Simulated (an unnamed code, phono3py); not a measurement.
# Heat carried by phonons in RbCl (Fm-3m), part 2 of 3

How well does the lattice of RbCl conduct heat?

Measurements to reproduce:
- thermal conductivity 2.8 W/m/K near room temperature (given in “Combining the AFLOW GIBBS and Elastic Libraries to efficiently and robustly screen thermo-mechanical properties of solids”, 2017, arXiv:1611.05714)

unnamed code; DFT LDA, scalar-relativistic, plane waves, PAW.

So far. Step 2 (A first coarse run): The start is under -1.4 GPa at this level and looks like an insulator or semiconductor on this mesh. Step 4 (Relaxing to small residual forces and stress): The residual pressure is 0.0038 GPa, small enough for phonons. The relaxed cell has a = 6.377 Å (conventional setting).

The database entry behind the starting cell differs from later determinations by our own check (about 0.5 % short), so it need not match the best structure at ambient conditions.

## (5) Anharmonic force constants and conductivity

Pairs of atoms inside the cutoff are displaced in a supercell, the forces give the cubic constants, and these give the three-phonon rates of the Boltzmann equation.

input.yaml reads:

```yaml
crystal:
  lattice:
    - [0.0, 3.1885406509, 3.1885406509]
    - [3.1885406509, 0.0, 3.1885406509]
    - [3.1885406509, 3.1885406509, 0.0]
  atoms:
    - { symbol: Rb, position: [0.0, 0.0, 0.0] }
    - { symbol: Cl, position: [0.5, 0.5, 0.5] }
kpoints:
  mp_grid: { grid: [6, 6, 6] }
hamiltonian:
  xc: lda
scf:
  occupations: { method: fixed }
output:
  eigenvalues: true
phonons:
  method: fd
  dielectric: true
  qmesh: [6, 6, 6]
  temperatures: { t_max: 1000, t_step: 50 }
  qpath:
    path:
      - [[0.0, 0.0, 0.0], [0.5, 0.0, 0.5], [0.625, 0.25, 0.625]]
      - [[0.375, 0.375, 0.75], [0.0, 0.0, 0.0], [0.5, 0.5, 0.5], [0.5, 0.25, 0.75], [0.5, 0.0, 0.5]]
    npoints: 10
  third_order: { supercell: [3, 3, 3], pair_cutoff: 4.659 }
  lattice_thermal_conductivity:
    qmesh: [17, 17, 17]
    temperatures: [100.0, 150.0, 200.0, 300.0, 400.0, 500.0]
    isotope_mass_variance:
      - { species: Cl, variance: 0.0005827 }
      - { species: Rb, variance: 0.0001097 }
```

On the command line:

```bash
> dft run input.yaml --threads 16 --pin off --max-ram 30720MiB --backend cpu --events-out ev --progress --plain --runs-dir out
```

Numbers of over 12 decimals in the logs are rounded to 6 here.

What it wrote:

```text
Warning: phonons.dielectric: true without phonons.rigid_motions: the static dielectric tensor ε⁰ will be withheld (ε∞, Z* and the rows of modes are given); for a crystal or a slab, whose only rigid motions are the translations, set phonons.rigid_motions: translations
[...]
Crystal: 12 atoms, lattice volume = 389.007 Å³
Basis set: ecut = 420 eV, 7569 PW (Γ), FFT grids on a1, −a1+a2+a3, −a1+a3
Bands: 60, of which v1, the nominal top of the filled ones, is band 48 counted from 1 (47 counted from 0)
Symmetry: 24 space group operations
k-points: 16 of 36
[...]
SCF iter   1: F=—  HF=-25312.530849 eV  |F-HF|=—  |Δ(HF+E_count)|=         —  Δρ=3.36e-8  dr2=3.53e-12  ethr=1.00e-12  ⟨swp⟩=3.0  Hψ=2430  notcnv=0
[...]
SCF iter   2: F=-25312.530849 eV  HF=-25312.530849 eV  |F-HF|=3.64e-12  |Δ(HF+E_count)|=    0.00e0  Δρ=1.53e-8  dr2=6.97e-13  ethr=1.00e-12  ⟨swp⟩=3.0  Hψ=2440  notcnv=0
SCF 1 converged in 2 iterations: F = -25312.530849 eV  dr2 = 6.97e-13
[...]
Crystal: 2 atoms, lattice volume = 64.834 Å³
Basis set: ecut = 420 eV, 1243 PW (Γ), exchange–correlation on 64×64×64 points (8 copies of the dense FFT grid, shifted against one another)
Bands: 12, of which v1, the nominal top of the filled ones, is band 8 counted from 1 (7 counted from 0)
Symmetry: 48 space group operations
k-points: 30 of 216 (irreducible under 8 space group operations, time reversal used)
[...]
SCF iter   3: F=-4218.755142 eV  HF=-4218.755142 eV  |F-HF|=1.00e-11  |Δ(HF+E_count)|=  1.91e-11  Δρ=1.59e-7  dr2=1.23e-11  ethr=1.00e-12  ⟨swp⟩=1.0  Hψ=840  notcnv=0
SCF 2 converged in 3 iterations: F = -4218.755142 eV  dr2 = 1.23e-11
[...]
NSCF: frozen V_eff on 2 k-points
DFPT response loops at Γ: preconditioner auto → none (the input reference at scf.mixing.eps_inf says where Resta's filter doesn't serve); β = 0.50; Broyden in place of MSR1
Symmetry: 2 space group operations
k-points: 16 of 36 (time reversal used)
[...]
SCF iter   1: F=—  HF=-25312.530848 eV  |F-HF|=—  |Δ(HF+E_count)|=         —  Δρ=4.51e-5  dr2=1.75e-5  ethr=4.29e-9  ⟨swp⟩=3.0  Hψ=3938  notcnv=0  defer=96
eigensolver tolerance schedule calibrated: the retry pair's looser diagonalisation under-reported the residual by θ = 0.77 (0.13/decade); ethr = c·dr2/N_el runs at the constant in force after the calibration composes with the one it found (an armed cap, an earlier calibration), c = 5.9e-2
[...]
SCF iter   2: F=—  HF=-25312.530843 eV  |F-HF|=—  |Δ(HF+E_count)|=   5.48e-6  Δρ=1.51e-5  dr2=1.99e-6  ethr=4.29e-9  ⟨swp⟩=2.0  Hψ=1457  notcnv=0  defer=96
[...]
SCF iter   6: F=-25312.530842 eV  HF=-25312.530842 eV  |F-HF|=0.00e0  |Δ(HF+E_count)|=  6.18e-11  Δρ=3.51e-8  dr2=5.95e-12  ethr=1.00e-12  ⟨swp⟩=5.0  Hψ=4570  notcnv=0
SCF 3 converged in 6 iterations: F = -25312.530842 eV  dr2 = 5.95e-12
[...]
Symmetry: 1 space group operations
k-points: 20 of 36 (time reversal used)
[...]
SCF iter   7: F=-25312.530842 eV  HF=-25312.530842 eV  |F-HF|=0.00e0  |Δ(HF+E_count)|=    0.00e0  Δρ=1.13e-8  dr2=5.55e-13  ethr=1.00e-12  ⟨swp⟩=6.0  Hψ=5261  notcnv=0
SCF 4 converged in 7 iterations: F = -25312.530842 eV  dr2 = 5.55e-13
[...]
SCF iter   6: F=-25312.530843 eV  HF=-25312.530843 eV  |F-HF|=3.64e-12  |Δ(HF+E_count)|=  1.46e-11  Δρ=2.69e-8  dr2=3.49e-12  ethr=1.00e-12  ⟨swp⟩=6.0  Hψ=4384  notcnv=0
SCF 5 converged in 6 iterations: F = -25312.530843 eV  dr2 = 3.49e-12
[...]
SCF iter   6: F=-25312.530843 eV  HF=-25312.530843 eV  |F-HF|=0.00e0  |Δ(HF+E_count)|=    0.00e0  Δρ=2.18e-8  dr2=2.11e-12  ethr=1.00e-12  ⟨swp⟩=6.0  Hψ=5478  notcnv=0
SCF 6 converged in 6 iterations: F = -25312.530843 eV  dr2 = 2.11e-12
[...]
Basis set: ecut = 420 eV, 7619 PW (Γ), FFT grids on a1, a2, −3a1−3a2+a3
SCF iter   1: F=—  HF=-25312.530847 eV  |F-HF|=—  |Δ(HF+E_count)|=         —  Δρ=2.91e-8  dr2=2.10e-12  ethr=1.00e-12  ⟨swp⟩=3.0  Hψ=2395  notcnv=0
[...]
SCF 7 converged in 2 iterations: F = -25312.530847 eV  dr2 = 4.12e-13
[...]
SCF 8 converged in 7 iterations: F = -25312.530841 eV  dr2 = 4.40e-13
[...]
SCF 9 converged in 6 iterations: F = -25312.530841 eV  dr2 = 3.12e-12
Basis set: ecut = 420 eV, 7559 PW (Γ), FFT grids on a1, a1+a2, 2a1+a3
k-points: 15 of 36
[...]
SCF iter   2: F=-25312.530848 eV  HF=-25312.530848 eV  |F-HF|=0.00e0  |Δ(HF+E_count)|=    0.00e0  Δρ=1.53e-8  dr2=7.94e-13  ethr=1.00e-12  ⟨swp⟩=3.0  Hψ=2399  notcnv=0
SCF 10 converged in 2 iterations: F = -25312.530848 eV  dr2 = 7.94e-13
[...]
SCF iter   1: F=—  HF=-25312.530846 eV  |F-HF|=—  |Δ(HF+E_count)|=         —  Δρ=4.37e-5  dr2=1.50e-5  ethr=3.92e-9  ⟨swp⟩=3.0  Hψ=4925  notcnv=0  defer=123
[...]
SCF iter   3: F=—  HF=-113906.388760 eV  |F-HF|=—  |Δ(HF+E_count)|=   1.36e-4  Δρ=2.76e-5  dr2=1.26e-5  ethr=7.16e-8  ⟨swp⟩=2.0  Hψ=2466  notcnv=0  defer=284
[...]
SCF iter   7: F=-113906.386414 eV  HF=-113906.386414 eV  |F-HF|=1.46e-11  |Δ(HF+E_count)|=  1.31e-10  Δρ=8.36e-8  dr2=1.60e-10  ethr=1.00e-12  ⟨swp⟩=4.0  Hψ=4722  notcnv=0
SCF 94 converged in 7 iterations: F = -113906.386414 eV  dr2 = 1.60e-10
[...]
SCF iter   7: F=-113906.386915 eV  HF=-113906.386915 eV  |F-HF|=4.37e-11  |Δ(HF+E_count)|=  4.80e-10  Δρ=7.51e-8  dr2=1.37e-10  ethr=1.00e-12  ⟨swp⟩=4.0  Hψ=6185  notcnv=0
SCF 95 converged in 7 iterations: F = -113906.386915 eV  dr2 = 1.37e-10
[...]
SCF iter   6: F=-113906.386891 eV  HF=-113906.386891 eV  |F-HF|=2.91e-10  |Δ(HF+E_count)|=  8.59e-10  Δρ=1.88e-7  dr2=8.17e-10  ethr=1.00e-12  ⟨swp⟩=3.0  Hψ=8936  notcnv=0
SCF 96 converged in 6 iterations: F = -113906.386891 eV  dr2 = 8.17e-10
[...]
SCF iter   6: F=-113906.386891 eV  HF=-113906.386891 eV  |F-HF|=2.91e-10  |Δ(HF+E_count)|=   2.44e-9  Δρ=1.98e-7  dr2=9.19e-10  ethr=1.00e-12  ⟨swp⟩=3.0  Hψ=8943  notcnv=0
SCF 97 converged in 6 iterations: F = -113906.386891 eV  dr2 = 9.19e-10
[...]
SCF iter   6: F=-113906.386979 eV  HF=-113906.386979 eV  |F-HF|=3.20e-10  |Δ(HF+E_count)|=   1.37e-9  Δρ=2.05e-7  dr2=9.78e-10  ethr=1.00e-12  ⟨swp⟩=3.0  Hψ=8942  notcnv=0
SCF 98 converged in 6 iterations: F = -113906.386979 eV  dr2 = 9.78e-10
[...]
SCF iter   6: F=-113906.386977 eV  HF=-113906.386977 eV  |F-HF|=2.33e-10  |Δ(HF+E_count)|=   1.28e-9  Δρ=2.04e-7  dr2=9.75e-10  ethr=1.00e-12  ⟨swp⟩=3.0  Hψ=8943  notcnv=0
SCF 99 converged in 6 iterations: F = -113906.386977 eV  dr2 = 9.75e-10
[...]
SCF iter   6: F=-113906.386955 eV  HF=-113906.386955 eV  |F-HF|=2.76e-10  |Δ(HF+E_count)|=   1.60e-9  Δρ=1.98e-7  dr2=9.10e-10  ethr=1.00e-12  ⟨swp⟩=3.0  Hψ=8934  notcnv=0
SCF 100 converged in 6 iterations: F = -113906.386955 eV  dr2 = 9.10e-10
SCF converged after 2 iterations
Free energy (F): -25312.530849 eV
[...]
Internal energy: -25312.530849 eV  (E = F + TS)
E sigma→0 (E₀):  -25312.530849 eV
Fermi energy:    1.391531 eV
[...]
--- Band table (eV; the first three rows and the last of 16) ---
  k-point 0: bands = [... 44 lower, 1.2993, 1.3915, 1.3915, 1.3915, 6.2410, 7.1441, 8.3654, 8.3654, ... 8 higher]
  k-point 1: bands = [... 44 lower, 1.3038, 1.3038, 1.3483, 1.3483, 7.0448, 7.4841, 7.7720, 8.3654, ... 8 higher]
  k-point 2: bands = [... 44 lower, 1.2704, 1.2704, 1.2704, 1.2704, 6.9481, 6.9481, 7.6318, 7.6318, ... 8 higher]
  k-point 15: bands = [... 44 lower, 1.2112, 1.2112, 1.2246, 1.2246, 7.9475, 7.9475, 8.2271, 8.2271, ... 8 higher]
--- Phonons: 38 displaced members + 10 references (amplitude of the first 0.0025 Å, Σ member SCF iterations 223) ---
  ASR residual: 1.617e-4 → 0.000e0 eV/Å²; symmetrization residual: 1.895e-4 eV/Å²
  largest component of a force at the reference: 1.0e-28 eV/Å
  ASR residual per site (eV/Å²): 6.23e-5 1.62e-4
  Γ frequencies (cm⁻¹): 0.00 0.00 0.00 131.79 131.79 131.79
  Unit cell's response to a homogeneous field, on a k mesh of 6×6×6: 1 representative field direction (Σ response iterations 7)
  ε∞ (high-frequency dielectric tensor):
        2.518557    -0.000000    -0.000000
       -0.000000     2.518557    -0.000000
        0.000000     0.000000     2.518557
  ε⁰ (static dielectric tensor): not given — the deck does not say what the cell's rigid motions are, and on a molecule in a box or a wire the rigid rotations would enter the sum over the modes at Γ. For a crystal or a slab, whose only rigid motions are the translations, set phonons.rigid_motions: translations.
  Born effective charges Z* (e; rows j = field, columns β = displacement):
    site 0:
         1.15782   -0.00000    0.00000
         0.00000    1.15782    0.00000
         0.00000   -0.00000    1.15782
    site 1:
        -1.15782    0.00000    0.00000
         0.00000   -1.15782   -0.00000
         0.00000    0.00000   -1.15782
  Z* charge neutrality: 2.173e-5 e pre-enforcement
  k-mesh period / interband length: 27.1 Å / 1.26 Å = 21.45 at k = (0.0000, 0.0000, 0.0000), direct gap 4.850 eV — 14 or more, which is no proof of convergence
  optical modes at Γ without the LO–TO term, one row a degenerate level:
      ω (cm⁻¹)  modes    IR ((D/Å)²/amu)
        131.79      3             3.7029
  optical modes at Γ + LO–TO along q̂ = [1.0000, 0.0000, 0.0000]:
      ω (cm⁻¹)  modes    IR ((D/Å)²/amu)
        131.79      2             2.4686
        183.00      1             1.2343
  optical modes at Γ + LO–TO along q̂ = [0.0000, 1.0000, 0.0000]:
      ω (cm⁻¹)  modes    IR ((D/Å)²/amu)
        131.79      2             2.4686
        183.00      1             1.2343
  optical modes at Γ + LO–TO along q̂ = [0.0000, 0.0000, 1.0000]:
      ω (cm⁻¹)  modes    IR ((D/Å)²/amu)
        131.79      2             2.4686
        183.00      1             1.2343
--- Phonons (by wavevector): 16 wavevectors in 10 supercells ---
  supercell 1 (6 cells, vectors [1, 0, 0], [0, 3, -3], [0, 0, 2] in multiples of the cell's): 4 displaced members by 0.0025 Å; free energy -25312.530849 eV; taken off its force constants: by the sum rule 1.6e-4, by the symmetrisation 1.1e-4 eV/Å²
  symmetry images taken by strict's conditions (phonons.symmetry_images: auto; settled by no image being taken that strict refuses)
[...]
q = [0.0000, 0.0000, 0.0000] (star 1, supercell 1; hermiticity 2.39e-17, symmetrization 5.54e-6): -0.00 -0.00 -0.00 131.79 131.79 131.79
[...]
joined force constants: q→R imaginary residual 1.52e-18
  density of states and harmonic sums: on the 18×18×18 q-mesh, interpolated from the force constants of a 6×6×6 supercell (with the dipole–dipole term)
  largest difference from the sums on the solved wave vectors: F 4.62e-3 eV, S 5.77e-6 and C_V 1.15e-6 eV/K
  zero-point energy: 0.037604 eV/cell   skipped modes (ω ≤ 0): 3   left out of the sums: 8.57e-5 of the cell's modes: C_V's classical limit lies that fraction below 3 k_B per atom; for a crystal, a wire or a layer, F and S can be off by more, and a phonons.interpolated_qmesh denser along its periods is the remedy for the sampling
--- Third-order force constants: 50 member SCFs in a 3×3×3 supercell (pair cutoff 4.659 Å, amplitude 0.03 Å, SCF threshold 1.00e-9 eV, Σ member SCF iterations 336) ---
[...]
sum-rule residual: 5.582e-2 → 5.469e-16 eV/Å³; symmetrization residual: 2.536e-3 eV/Å³; largest sum-rule correction relative to its orbit: 1.455e-1, on the orbit of the block of home site 0 with site 0 of cell (-1, 0, 0) and site 0 of cell (-1, 0, 0), whose norm before the correction was 2.498e-1 eV/Å³
--- Lattice thermal conductivity: 17×17×17 mesh (165 irreducible points), tetrahedron method ---
  three-phonon and isotope scattering only; four-phonon, boundary and, in a metal, phonon-electron scattering are left out
  each conductivity is what the modes' populations carry and what the coherences between them add
  conductivity (a third of the tensor's trace), W/(m K), in the relaxation-time approximation and from the full solution:
       T (K)   relaxation time   full solution  iterations             ending  least Ritz value
      100.00           15.9477         16.3528           7          converged          7.466e-1
      150.00           10.2058         10.4617           7          converged          7.012e-1
      200.00            7.5646          7.7569           7          converged          6.850e-1
      300.00            5.0242          5.1555           8          converged          6.621e-1
      400.00            3.7806          3.8812           8          converged          6.534e-1
      500.00            3.0412          3.1229           8          converged          6.480e-1
```

Run time: 13 min. Hardware: 16 threads of Arm Neoverse V2, shared host; peak memory 15 GiB.

This step gave:

```
Γ frequencies                              : 0, 0, 0, 131.8, 131.8, 131.8 cm⁻¹ (negative: imaginary)
lowest frequency on the path               : 0 cm⁻¹
zero-point energy                          : 0.03760 eV/cell
point group                                : m-3m
highest frequency                          : 183 cm⁻¹
Debye temperature from the second moment   : 201 K
κ at 300 K (relaxation time)               : 5.024 W/m/K
κ at 300 K (full solution)                 : 5.156 W/m/K
dipole term                                : run
mean free path at half of κ                : 19.9 nm
share of κ above the three lowest branches : 0.033
third-order blocks                         : 350
periodic aliases dropped                   : 24
largest relative sum-rule correction       : 0.1455
displaced cells, third order               : 50
```

LO-TO term included. Phonon branches along the path, in cm⁻¹:

```
    point  branch 1  branch 2  branch 3  branch 4  branch 5  branch 6
        Γ         0         0         0       132       132       183
  halfway        28        28        89       134       134       150
        X        39        39        75       135       135       140
  halfway        45        52        73       134       136       140
        U        59        67        75       129       138       139
jump to K        59        67        75       129       138       139
  halfway        36        66        82       123       134       161
        Γ         0         0         0       132       132       183
  halfway        50        50        66       128       128       172
        L        75        75       108       121       121       151
  halfway        69        69        93       124       131       144
        W        61        61        84       128       138       138
  halfway        47        63        71       133       136       140
        X        39        39        75       135       135       140
```

The phonon branches as a text plot (rows in cm⁻¹):

```
    179 |***                        ********
    172 |   *                    ***        *
    164 |    **                 *            **
    156 |                      *               **
    149 |      *             **                  *****
    141 |       *************                         ***********
    133 |*****************   **************           ***   *****
    126 |                 ***   ****       *****   *********
    118 |                    ***                ****
    111 |                                        *
    103 |                                       * ***
     95 |       **          ****               *     **
     88 |      *  **       *                  *        ***
     80 |    **     *           *            *            **
     72 |            ****** ****               ********     *****
     65 |   *            ***    **          * *        *** **
     57 |               *** *    *         * *            **  *
     50 |              **    **   **        *               **
     42 |  *        ****       *  **      **                  ***
     34 |       ****            *   *     *
     27 |    ***                 *  *    *
     19 | * *                     ** *   *
     11 |  *                        **  *
      4 |**                          ***
         Γ           X  U|K            Γ         L        W     X
```

W/m/K. Kappa, by row:

```csv
T (K),RTA xx,RTA yy,RTA zz,full xx,full yy,full zz,coherence part xx,coherence part yy,coherence part zz,ending,iterations,least Ritz value
100,15.95,15.95,15.95,16.35,16.35,16.35,0.02103,0.02103,0.02103,converged,7,0.747
150,10.21,10.21,10.21,10.46,10.46,10.46,0.02721,0.02721,0.02721,converged,7,0.701
200,7.565,7.565,7.565,7.757,7.757,7.757,0.0324,0.0324,0.0324,converged,7,0.685
300,5.024,5.024,5.024,5.156,5.156,5.156,0.04173,0.04173,0.04173,converged,8,0.662
400,3.781,3.781,3.781,3.881,3.881,3.881,0.05012,0.05012,0.05012,converged,8,0.653
500,3.041,3.041,3.041,3.123,3.123,3.123,0.0577,0.0577,0.0577,converged,8,0.648
```

The lattice thermal conductivity by temperature:

```
temperature (K)  RTA xx (W/m/K)  full xx (W/m/K)
            100            15.9             16.4
            150            10.2             10.5
            200            7.57             7.76
            300            5.02             5.16
            400            3.78             3.88
            500            3.04             3.12
```

Phonopy on the run's constants, 15x15x15 mesh, Gaussian sigma 2.0 cm⁻¹. The modes by wavenumber; read off at these points; values in 1/cm⁻¹/cell:

```csv
wavenumber (cm⁻¹),Cl,Rb
-10.0,0,0
-5.0,0,8.5e-6
0.0,5.0e-5,1.2e-4
5.0,4.3e-5,1.1e-4
10.0,2.9e-4,7.1e-4
15.0,6.6e-4,0.00163
20.0,0.00145,0.0036
25.0,0.00212,0.00538
30.0,0.00326,0.00846
35.0,0.00512,0.0136
40.0,0.00805,0.0220
45.0,0.00942,0.0270
50.0,0.00957,0.0299
55.0,0.00974,0.0332
60.0,0.00997,0.0394
65.0,0.0105,0.0506
65.7,0.0108,0.0540
70.0,0.00872,0.0656
72.3,0.00711,0.0741
75.0,0.00475,0.0553
80.0,0.00411,0.0223
85.0,0.00415,0.0288
90.0,0.00532,0.0448
91.8,0.0052,0.0462
95.0,0.00342,0.0348
100.0,0.00119,0.0112
105.0,2.5e-4,0.00287
110.0,1.1e-5,1.7e-4
115.0,3.4e-4,7.7e-6
120.0,0.0319,0.00175
125.0,0.0867,0.0120
130.0,0.102,0.0261
132.3,0.109,0.0340
135.0,0.0987,0.0323
140.0,0.0659,0.0127
145.0,0.0391,0.00354
150.0,0.0278,0.00258
155.0,0.0155,0.00238
160.0,0.0108,0.00230
165.0,0.00858,0.00232
170.0,0.00596,0.00189
175.0,0.00410,0.00147
180.0,0.00219,8.5e-4
185.0,2.0e-4,8.1e-5
190.0,0,0
```

Distinct triplets, nearest first. Third order norms, by row:

```
   sites  side 1 (Å)  side 2 (Å)  side 3 (Å)  norm of the 27 components (eV/Å³)
Rb-Rb-Rb           0           0           0                                  0
Cl-Cl-Cl           0           0           0                                  0
Rb-Cl-Cl           0        3.19        3.19                               4.24
Rb-Cl-Rb           0        3.19        3.19                              4.446
Rb-Cl-Cl        3.19        3.19        4.51                              0.055
Rb-Cl-Rb        3.19        3.19        4.51                              0.069
Rb-Rb-Rb           0        4.51        4.51                              0.253
Rb-Rb-Rb        4.51        4.51        4.51                              0.011
Cl-Cl-Cl           0        4.51        4.51                              0.112
Cl-Cl-Cl        4.51        4.51        4.51                              0.016
```

Born charge (rows field, columns displacement) (e), principal values of the symmetric part by kind of site:

| atom | atoms with these values | low | middle | high | mean |
| --- | --- | --- | --- | --- | --- |
| Rb1 | 1 | 1.16 | 1.16 | 1.16 | 1.16 |
| Cl2 | 1 | -1.16 | -1.16 | -1.16 | -1.16 |

In full for Cl2:

```
-1.16  0.00  0.00
 0.00 -1.16  0.00
 0.00  0.00 -1.16
```

RTA, 300 K. Kappa by branch, by row:

```
branch (by rank)  mean frequency (THz)  mean rms speed (km/s)  median lifetime (ps)  share of kappa
               1                  1.51                   1.52                  10.8           0.437
               2                  1.86                   1.52                  5.68           0.351
               3                  2.55                   1.44                  3.54           0.179
               4                   3.8                   0.49                  2.09           0.007
               5                  3.98                   0.45                  2.29           0.008
               6                  4.47                   0.85                  1.82           0.018
```

(Part 2 of 3 ends here.)

[Logs are printed without paths, hosts, clocks, repeated set-up lines and the standing remarks that a program may print on its own settings, such as how far it seeks lower states.]

[Hosts, paths, dates, database ids (printed as entryN), source tags and the programs' standing remarks are cut or masked in the printed files.]

[A step with changed settings may run another functional than the one named; its input shows which.]
